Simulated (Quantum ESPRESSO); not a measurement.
# Angle-resolved view of the (111) face of fcc Pb (6-atom slab), part 3 of 5

Wanted: the bands by layer, the work function or ionisation potential, and valence spectra of the (111) face of fcc Pb (6-atom slab). Spin–orbit coupling is left out of the bands unless a step names it.

Quantum ESPRESSO 7.5; DFT, PBEsol, plane waves, ultrasoft GBRV pseudopotentials, scalar-relativistic.

So far. Step 2 (The crystal that the slab is cut from): The run ends at a pressure of -0.45 GPa.

## (4) Self-consistent run

The self-consistent run comes first.

File scf.in:

```
&control
  calculation = 'scf'
  prefix = 'pes'
  outdir = './tmp'
  pseudo_dir = './pp'
  tprnfor = .true.
/
&system
  ibrav = 0
  nat = 6
  ntyp = 1
  ecutwfc = 40.0
  ecutrho = 200.0
  occupations = 'smearing'
  nbnd = 53
  smearing = 'fd'
  degauss = 0.00367
/
&electrons
  conv_thr = 3.6e-08
  mixing_beta = 0.3
  electron_maxstep = 120
  mixing_mode = 'local-TF'
/
ATOMIC_SPECIES
Pb 207.2000 pb_pbesol_v1.uspp.F.UPF
CELL_PARAMETERS angstrom
 3.500206660 0.000000000 0.000000000
 1.750103330 3.031266470 0.000000000
 0.000000000 0.000000000 28.289534780
ATOMIC_POSITIONS crystal
Pb 0.000000000 0.000000000 0.750339540
Pb 0.333333330 0.333333330 0.653950840
Pb 0.666666670 0.666666670 0.550511730
Pb 0.000000000 0.000000000 0.449488260
Pb 0.333333330 0.333333330 0.346049160
Pb 0.666666670 0.666666670 0.249660460
K_POINTS automatic
12 12 1 0 0 0
```

On the command line:

```sh
OMP_NUM_THREADS=1 mpirun -n 4 pw.x -nk 4 -in scf.in > scf.out
```

Output:

```text
[banner, memory and clock lines left out]
Program PWSCF v.7.5 starts

          URL

     Message from routine setup:
     using ibrav=0 with symmetry is DISCOURAGED, use correct ibrav instead

     G-vector sticks info

     bravais-lattice index     =            0
     lattice parameter (alat)  =       6.6144  a.u.
     unit-cell volume          =    2025.5371 (a.u.)^3
     number of atoms/cell      =            6
     number of atomic types    =            1
     number of electrons       =        84.00
     number of Kohn-Sham states=           53
     kinetic-energy cutoff     =      40.0000  Ry
     charge density cutoff     =     200.0000  Ry
     scf convergence threshold =      3.6E-08
     mixing beta               =       0.3000
     number of iterations used =            8  local-TF  mixing
     Exchange-correlation= SLA  PW   PSX  PSC
                           (   1   4  10   8   0   0   0)

     celldm(1)=   6.614432  celldm(2)=   0.000000  celldm(3)=   0.000000
     celldm(4)=   0.000000  celldm(5)=   0.000000  celldm(6)=   0.000000

     crystal axes: (cart. coord. in units of alat)
               a(1) = (   1.000000   0.000000   0.000000 )
               a(2) = (   0.500000   0.866025   0.000000 )
               a(3) = (   0.000000   0.000000   8.082247 )

     reciprocal axes: (cart. coord. in units 2 pi/alat)
               b(1) = (  1.000000 -0.577351  0.000000 )
               b(2) = (  0.000000  1.154701  0.000000 )
               b(3) = (  0.000000  0.000000  0.123728 )

     PseudoPot. # 1 for Pb read from file:
     ./pp/pb_pbesol_v1.uspp.F.UPF
     Pseudo is Ultrasoft + core correction, Zval = 14.0
     Generated by new atomic code, or converted to UPF format
     Using radial grid of  899 points,  6 beta functions with:
                l(1) =   0
                l(2) =   0
                l(3) =   1
                l(4) =   1
                l(5) =   2
                l(6) =   2
     Q(r) pseudized with  6 coefficients,  rinner =    1.000   1.000   1.000
                                                       1.000   1.000

     atomic species   valence    mass     pseudopotential
     Pb               14.00   207.20000     Pb( 1.00)

     12 Sym. Ops., with inversion, found ( 6 have fractional translation)

   Cartesian axes

     site n.     atom                  positions (alat units)
         1        Pb     tau(   1) = (   0.0000000   0.0000000   6.0644295  )
         2        Pb     tau(   2) = (   0.5000000   0.2886750   5.2853922  )
         3        Pb     tau(   3) = (   1.0000000   0.5773500   4.4493718  )
         4        Pb     tau(   4) = (   0.0000000   0.0000000   3.6328751  )
         5        Pb     tau(   5) = (   0.5000000   0.2886750   2.7968548  )
         6        Pb     tau(   6) = (   1.0000000   0.5773500   2.0178175  )

     number of k points=    19  Fermi-Dirac smearing, width (Ry)=  0.0037
                       cart. coord. in units 2pi/alat
        k(    1) = (   0.0000000   0.0000000   0.0000000), wk =   0.0138889
        k(    2) = (   0.0000000   0.0962251   0.0000000), wk =   0.0833333
        k(    3) = (   0.0000000   0.1924502   0.0000000), wk =   0.0833333
        k(    4) = (   0.0000000   0.2886753   0.0000000), wk =   0.0833333
        k(    5) = (   0.0000000   0.3849004   0.0000000), wk =   0.0833333
        k(    6) = (   0.0000000   0.4811254   0.0000000), wk =   0.0833333
        k(    7) = (   0.0000000  -0.5773505   0.0000000), wk =   0.0416667
        k(    8) = (   0.0833333   0.1443376   0.0000000), wk =   0.0833333
        k(    9) = (   0.0833333   0.2405627   0.0000000), wk =   0.1666667
        k(   10) = (   0.0833333   0.3367878   0.0000000), wk =   0.1666667
        k(   11) = (   0.0833333   0.4330129   0.0000000), wk =   0.1666667
        k(   12) = (   0.0833333  -0.6254631   0.0000000), wk =   0.1666667
        k(   13) = (   0.1666667   0.2886753   0.0000000), wk =   0.0833333
        k(   14) = (   0.1666667   0.3849004   0.0000000), wk =   0.1666667
        k(   15) = (   0.1666667  -0.6735756   0.0000000), wk =   0.1666667
        k(   16) = (   0.1666667  -0.5773505   0.0000000), wk =   0.0833333
        k(   17) = (   0.2500000  -0.7216882   0.0000000), wk =   0.0833333
        k(   18) = (   0.2500000  -0.6254631   0.0000000), wk =   0.1666667
        k(   19) = (   0.3333333  -0.5773505   0.0000000), wk =   0.0277778

     Dense  grid:    96559 G-vectors     FFT dimensions: (  30,  30, 243)

     Smooth grid:    69029 G-vectors     FFT dimensions: (  27,  27, 216)

     Check: negative core charge=   -0.000008

     Initial potential from superposition of free atoms

     starting charge      83.9873, renormalised to      84.0000

     negative rho (up, down):  1.018E-01 0.000E+00
     Starting wfcs are   54 randomized atomic wfcs

     per-process dynamical memory:   101.7 Mb

     Self-consistent Calculation

     iteration #  1     ecut=    40.00 Ry     beta= 0.30
     Davidson diagonalization with overlap
     ethr =  1.00E-02,  avg # of iterations =  3.0

     Threshold (ethr) on eigenvalues was too large:
     Diagonalizing with lowered threshold

     Davidson diagonalization with overlap
     ethr =  6.01E-05,  avg # of iterations =  5.7

     negative rho (up, down):  1.007E-01 0.000E+00

     total energy              =    -983.30653405 Ry
     estimated scf accuracy    <       0.05927055 Ry

     iteration #  2     ecut=    40.00 Ry     beta= 0.30
     Davidson diagonalization with overlap
     ethr =  7.06E-05,  avg # of iterations =  1.0

     negative rho (up, down):  9.904E-02 0.000E+00

     total energy              =    -983.29526342 Ry
     estimated scf accuracy    <       0.04215643 Ry

     iteration #  3     ecut=    40.00 Ry     beta= 0.30
     Davidson diagonalization with overlap
     ethr =  5.02E-05,  avg # of iterations =  3.8

     negative rho (up, down):  1.010E-01 0.000E+00

     total energy              =    -983.29949527 Ry
     estimated scf accuracy    <       0.00299530 Ry

     iteration #  4     ecut=    40.00 Ry     beta= 0.30
     Davidson diagonalization with overlap
     ethr =  3.57E-06,  avg # of iterations =  3.8

     negative rho (up, down):  1.038E-01 0.000E+00

     total energy              =    -983.29917948 Ry
     estimated scf accuracy    <       0.00210700 Ry

     iteration #  5     ecut=    40.00 Ry     beta= 0.30
     Davidson diagonalization with overlap
     ethr =  2.51E-06,  avg # of iterations =  6.0

     negative rho (up, down):  1.016E-01 0.000E+00

     total energy              =    -983.29927513 Ry
     estimated scf accuracy    <       0.00072301 Ry

     iteration #  6     ecut=    40.00 Ry     beta= 0.30
     Davidson diagonalization with overlap
     ethr =  8.61E-07,  avg # of iterations =  5.3

     negative rho (up, down):  1.007E-01 0.000E+00

     total energy              =    -983.29941367 Ry
     estimated scf accuracy    <       0.00026543 Ry

     iteration #  7     ecut=    40.00 Ry     beta= 0.30
     Davidson diagonalization with overlap
     ethr =  3.16E-07,  avg # of iterations =  7.1

     negative rho (up, down):  1.029E-01 0.000E+00

     total energy              =    -983.29957953 Ry
     estimated scf accuracy    <       0.00010170 Ry

     iteration #  8     ecut=    40.00 Ry     beta= 0.30
     Davidson diagonalization with overlap
     ethr =  1.21E-07,  avg # of iterations =  5.7

     negative rho (up, down):  1.051E-01 0.000E+00

     total energy              =    -983.29963974 Ry
     estimated scf accuracy    <       0.00002102 Ry

     iteration #  9     ecut=    40.00 Ry     beta= 0.30
     Davidson diagonalization with overlap
     ethr =  2.50E-08,  avg # of iterations =  6.2

     negative rho (up, down):  1.046E-01 0.000E+00

     total energy              =    -983.29966263 Ry
     estimated scf accuracy    <       0.00000433 Ry

     iteration # 10     ecut=    40.00 Ry     beta= 0.30
     Davidson diagonalization with overlap
     ethr =  5.15E-09,  avg # of iterations =  5.7

     negative rho (up, down):  1.045E-01 0.000E+00

     total energy              =    -983.29966440 Ry
     estimated scf accuracy    <       0.00000046 Ry

     iteration # 11     ecut=    40.00 Ry     beta= 0.30
     Davidson diagonalization with overlap
     ethr =  5.47E-10,  avg # of iterations =  7.6

     negative rho (up, down):  1.045E-01 0.000E+00

     total energy              =    -983.29966508 Ry
     estimated scf accuracy    <       0.00000005 Ry

     iteration # 12     ecut=    40.00 Ry     beta= 0.30
     Davidson diagonalization with overlap
     ethr =  5.69E-11,  avg # of iterations =  6.2

     negative rho (up, down):  1.046E-01 0.000E+00

     End of self-consistent calculation

          k = 0.0000 0.0000 0.0000 (  8699 PWs)   bands (ev):

   -11.8323 -11.8191 -11.8160 -11.8139 -11.7933 -11.7933 -11.7897 -11.7897
   -11.7702 -11.7699 -11.7636 -11.7636 -11.7606 -11.7606 -11.7580 -11.7580
   -11.7566 -11.7566 -11.6612 -11.6612 -11.6414 -11.6413 -11.6379 -11.6379
   -11.5973 -11.5973 -11.5295 -11.5295 -11.5186 -11.5186  -6.4509  -6.2140
    -5.7027  -4.7592  -3.8640  -3.2239   1.4612   2.6364   4.2917   6.2797
     7.8838   8.9149   8.9454  10.7121  10.7622  10.8687  10.8687  11.0568
    11.0568  11.4089  11.4089  11.9406  11.9407

          k = 0.0000 0.0962 0.0000 (  8725 PWs)   bands (ev):

   -11.8285 -11.8167 -11.8147 -11.8121 -11.7966 -11.7878 -11.7817 -11.7736
   -11.7728 -11.7724 -11.7601 -11.7560 -11.7522 -11.7497 -11.7462 -11.7441
   -11.7428 -11.7403 -11.6712 -11.6666 -11.6480 -11.6414 -11.6410 -11.6362
   -11.6017 -11.5964 -11.5388 -11.5299 -11.5286 -11.5175  -6.3319  -6.0948
    -5.5848  -4.6467  -3.7597  -3.1293   1.5956   2.7572   4.3903   6.3433
     7.9471   8.9789   9.0234   9.5356   9.7649  10.1499  10.3702  10.5816
    10.5984  10.7882  11.0333  11.0625  11.3442

          k = 0.0000 0.1925 0.0000 (  8679 PWs)   bands (ev):

   -11.8497 -11.8320 -11.8245 -11.8053 -11.7976 -11.7738 -11.7667 -11.7604
   -11.7584 -11.7556 -11.7520 -11.7332 -11.7325 -11.7258 -11.7147 -11.7095
   -11.7016 -11.6966 -11.6869 -11.6698 -11.6624 -11.6413 -11.6358 -11.6259
   -11.6084 -11.5939 -11.5591 -11.5561 -11.5262 -11.5146  -5.9751  -5.7377
[...]
9.5066   9.7414   9.9592  10.2535  11.0047

          k = 0.0000 0.2887 0.0000 (  8654 PWs)   bands (ev):

[...]
8.9583   9.4562   9.7335   9.9724  10.3685

          k = 0.0000 0.3849 0.0000 (  8634 PWs)   bands (ev):

[...]
8.8095   8.8859   9.7463   9.9195  10.5695

          k = 0.0000 0.4811 0.0000 (  8644 PWs)   bands (ev):

[...]
8.3941   8.5564   9.3392   9.8335  10.1662

          k = 0.0000-0.5774 0.0000 (  8602 PWs)   bands (ev):

[...]
8.2513   8.4018   9.1983   9.7431  10.0243

          k = 0.0833 0.1443 0.0000 (  8703 PWs)   bands (ev):

[...]
9.6592   9.9906  10.3233  10.9766  11.0119

          k = 0.0833 0.2406 0.0000 (  8654 PWs)   bands (ev):

[...]
9.2152   9.5747   9.7354   9.8346   9.9359

          k = 0.0833 0.3368 0.0000 (  8639 PWs)   bands (ev):

[...]
8.3872   8.8744   9.2506   9.7996  10.0654

          k = 0.0833 0.4330 0.0000 (  8643 PWs)   bands (ev):

[...]
8.0591   8.2861   9.1203   9.2777   9.9233

          k = 0.0833-0.6255 0.0000 (  8656 PWs)   bands (ev):

[...]
7.7660   7.9447   8.9449   8.9674   9.7047

          k = 0.1667 0.2887 0.0000 (  8637 PWs)   bands (ev):

[...]
8.4452   8.5758   9.1619   9.1811   9.3656

          k = 0.1667 0.3849 0.0000 (  8659 PWs)   bands (ev):

[...]
7.4882   7.9155   8.1894   8.6450   9.4292

          k = 0.1667-0.6736 0.0000 (  8643 PWs)   bands (ev):

[...]
7.1444   7.7248   7.8313   8.3593   9.1115

          k = 0.1667-0.5774 0.0000 (  8624 PWs)   bands (ev):

[...]
7.0297   7.2785   7.9476   8.0471   9.0741

          k = 0.2500-0.7217 0.0000 (  8647 PWs)   bands (ev):

[...]
6.7000   6.7626   7.7814   8.4420   9.0338

          k = 0.2500-0.6255 0.0000 (  8638 PWs)   bands (ev):

[...]
-2.2230  -1.9096  -1.6870  -1.5836   2.1963   2.6256   2.8887   3.2046
     3.2546   3.4789   4.1805   4.2323   4.8518   5.0674   5.6412   6.2056
     6.6087   7.3652   7.7396   8.1945   8.6995

          k = 0.3333-0.5774 0.0000 (  8616 PWs)   bands (ev):

   -11.8426 -11.8391 -11.8391 -11.8121 -11.8121 -11.7901 -11.7637 -11.7441
   -11.7441 -11.6931 -11.6931 -11.6862 -11.6786 -11.6574 -11.6574 -11.6488
   -11.6462 -11.6390 -11.6327 -11.6327 -11.6181 -11.6181 -11.5951 -11.5951
   -11.5484 -11.5484 -11.5312 -11.5312 -11.5194 -11.5080  -1.9749  -1.9676
    -1.9518  -1.9518  -1.8369  -1.8369   2.7457   2.7457   2.7543   3.1671
     3.1671   3.3653   4.0003   4.1264   4.1264   4.8915   4.9900   4.9900
     7.4838   7.4838   7.7087   8.3635   8.3635

     the Fermi energy is     5.1942 ev

!    total energy              =    -983.29966510 Ry
     estimated scf accuracy    <          7.8E-09 Ry
     smearing contrib. (-TS)   =      -0.00194278 Ry
     internal energy E=F+TS    =    -983.29772232 Ry

     The total energy is F=E-TS. E is the sum of the following terms:
     one-electron contribution =   -3544.77707354 Ry
     hartree contribution      =    1818.43543928 Ry
     xc contribution           =    -378.23358487 Ry
     ewald contribution        =    1121.27749682 Ry

     convergence has been achieved in  12 iterations

     negative rho (up, down):  1.046E-01 0.000E+00

     Forces acting on atoms (cartesian axes, Ry/au):

     atom    1 type  1   force =     0.00000000   -0.00000000   -0.00063086
     atom    2 type  1   force =     0.00000000   -0.00000000   -0.00067256
     atom    3 type  1   force =     0.00000000   -0.00000000    0.00180635
     atom    4 type  1   force =    -0.00000000   -0.00000000   -0.00180635
     atom    5 type  1   force =     0.00000000    0.00000000    0.00067256
     atom    6 type  1   force =     0.00000000    0.00000000    0.00063086

     Total force =     0.002868     Total SCF correction =     0.000200

     XML data file, charge density, pseudopotentials, collected wavefunctions

                                        0.00s GPU  (     469 calls)
```

Wall time 61 s (4 MPI ranks of Intel Xeon Platinum 8488C (Sapphire Rapids), shared host); 4 min of CPU time.

## (5) Planar potential and vacuum level

pp.x writes the bare plus Hartree potential and average.x takes its planar mean, whose flat part in the vacuum is the vacuum level.

File pp.in:

```
&inputpp
  prefix = 'pes'
  outdir = './tmp'
  filplot = 'v.dat'
  plot_num = 11
/
```

File average.in:

```
1
v.dat
1.0
400
3
3.779
```

On the command line:

```sh
OMP_NUM_THREADS=1 pp.x -in pp.in > pp.out
OMP_NUM_THREADS=1 average.x < average.in > average.out
```

Output:

```text
[banner, memory and clock lines left out]
Program POST-PROC v.7.5 starts

          URL

     ./tmp/pes.save/

     IMPORTANT: XC functional enforced from input :
     Exchange-correlation= PBESOL
                           (   1   4  10   8   0   0   0)
     Any further DFT definition will be discarded
     Please, verify this is what you really want

     G-vector sticks info

     Check: negative core charge=   -0.000008

     negative rho (up, down):  1.046E-01 0.000E+00

     Calling punch_plot, plot_num =  11
     Writing data to file  v.dat
     Message from routine chdens:
     namelist plot not found or invalid, exiting
```

Elapsed: 2.6 s, on 1 MPI rank.

Numbers from this step:

```yaml
work_function_upper_face: 3.913 eV
work_function_lower_face: 3.913 eV
```

The planar mean, electrostatic potential oscillates, so the rows of the table below give means over windows of 2.86 Å about each position, cut where the curve ends. Its maxima inside the range that stand out by 2 % of the span (Å: eV): 8.4: 0.880, 11.2: 1.58, 14.1: 1.34, 17.0: 1.58, 19.9: 0.880. Its minima: 7.1: -16.0, 9.8: -16.0, 12.7: -16.1, 15.6: -16.1, 18.5: -16.0, 21.2: -16.0.

From the Fermi level. Table of planar mean, electrostatic potential by z; means over each step:

| z (Å) | planar mean, electrostatic potential (eV) |
| --- | --- |
| 1.43 | 3.91 |
| 4.29 | 3.65 |
| 7.15 | -6.39 |
| 10.01 | -6.39 |
| 12.87 | -6.42 |
| 15.73 | -6.39 |
| 18.59 | -6.47 |
| 21.45 | -6.18 |
| 24.31 | 3.79 |
| 27.17 | 3.91 |

[end of part 3 of 5]

[Logs are printed without paths, hosts, clocks, repeated set-up lines and the standing remarks that a program may print on its own settings, such as how far it seeks lower states.]

[Hosts, paths, dates, database ids (printed as entryN), source tags and the programs' standing remarks are cut or masked in the printed files.]

[Maps of the electrostatic potential energy from the unnamed code leave out the sawtooth potential of an applied field or a dipole correction, so their vacuum need not be flat; work functions include it.]
